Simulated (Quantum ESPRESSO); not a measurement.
```cif
data_gap
_symmetry_space_group_name_H-M 'F-43m'
_symmetry_Int_Tables_number 216
_cell_length_a 5.5082
_cell_length_b 5.5082
_cell_length_c 5.5082
_cell_angle_alpha 90.000
_cell_angle_beta 90.000
_cell_angle_gamma 90.000
_cell_volume 167.12
loop_
_atom_site_label
_atom_site_type_symbol
_atom_site_symmetry_multiplicity
_atom_site_Wyckoff_symbol
_atom_site_fract_x
_atom_site_fract_y
_atom_site_fract_z
_atom_site_occupancy
Ga1 Ga 4 a 0.00000 0.00000 0.00000 1
P1 P 4 d 0.25000 0.25000 0.75000 1
_calc_subject 'GaP (F-43m): zone-centre phonons'
_calc_method 'DFT PBE, scalar-relativistic, plane waves, PseudoDojo norm-conserving pseudopotentials'
_calc_program 'Quantum ESPRESSO 7.5'
_calc_settings_of_one_run 'cutoff 88 Ry, 8×8×8 k-mesh, fixed occupations, response threshold 1.00e-18, field response on, q point (0, 0, 0)'
_calc_notes 'The field response is not converged in its k mesh. ε∞, the Born charges and what follows from them are probably not converged in the k mesh. These are harmonic frequencies at zero temperature: anharmonic shifts and linewidths and thermal expansion are left out.'
_calc_space_group_after_relaxation 'F-43m'
_calc_volume_per_atom '20.9 Å³'
_calc_gap_on_the_k_mesh '1.56 eV'
_calc_highest_optical_zone_centre_mode_no_lo_to_term '344.9 cm⁻¹'
_calc_highest_mode_moved_by_the_lo_to_term_probably_not_converged_in_the_k_mesh '377.8 cm⁻¹'
_calc_mean_high_frequency_dielectric_constant_probably_not_converged_in_the_k_mesh '11.7'
_calc_largest_born_charge_in_size_third_of_the_trace_probably_not_converged_in_the_k_mesh '2.31 e'
_calc_mean_static_dielectric_constant_probably_not_converged_in_the_k_mesh '14.1'
_calc_imaginary_optical_modes_at_the_zone_centre_no_q_mesh_in_this_session 'none'
```

Wall times in the study that this comes from, which may hold more runs than are used here (PBE, GaP, 2 atoms), on shared hosts:

| program | run | k-mesh | cutoff | hardware | runs | wall time |
| --- | --- | --- | --- | --- | --- | --- |
| Quantum ESPRESSO's pw.x | SCF | 6×6×6 | 88 Ry | 4 MPI ranks of Intel Xeon 6975P-C (Granite Rapids) | 1 | 2.8 s |
| Quantum ESPRESSO's pw.x | cell relaxation | 8×8×8 | 106 Ry | 4 MPI ranks of Intel Xeon 6975P-C (Granite Rapids) | 1 | 28 s |
| Quantum ESPRESSO's pw.x | SCF | 8×8×8 | 88 Ry | 4 MPI ranks of Intel Xeon 6975P-C (Granite Rapids) | 6 | 5.3 to 14 s each |
| Quantum ESPRESSO's ph.x | phonons by linear response | 8×8×8 | 88 Ry | 4 MPI ranks of Intel Xeon 6975P-C (Granite Rapids) | 5 | 1.8 to 2 min each |
| Quantum ESPRESSO's dynmat.x | zone-centre modes, IR and Raman | 8×8×8 | 88 Ry | 1 thread of Intel Xeon 6975P-C (Granite Rapids) | 2 | 0.61 s each |

Each time is that of one step. Some steps read the files of earlier runs, which need not all be listed here.

[Host names and launcher messages were left out of these logs when they were recorded.]

[Logs are printed without paths, hosts, clocks, repeated set-up lines and the standing remarks that a program may print on its own settings, such as how far it seeks lower states.]

[Hosts, paths, dates, database ids (printed as entryN), source tags and the programs' standing remarks are cut or masked in the printed files.]
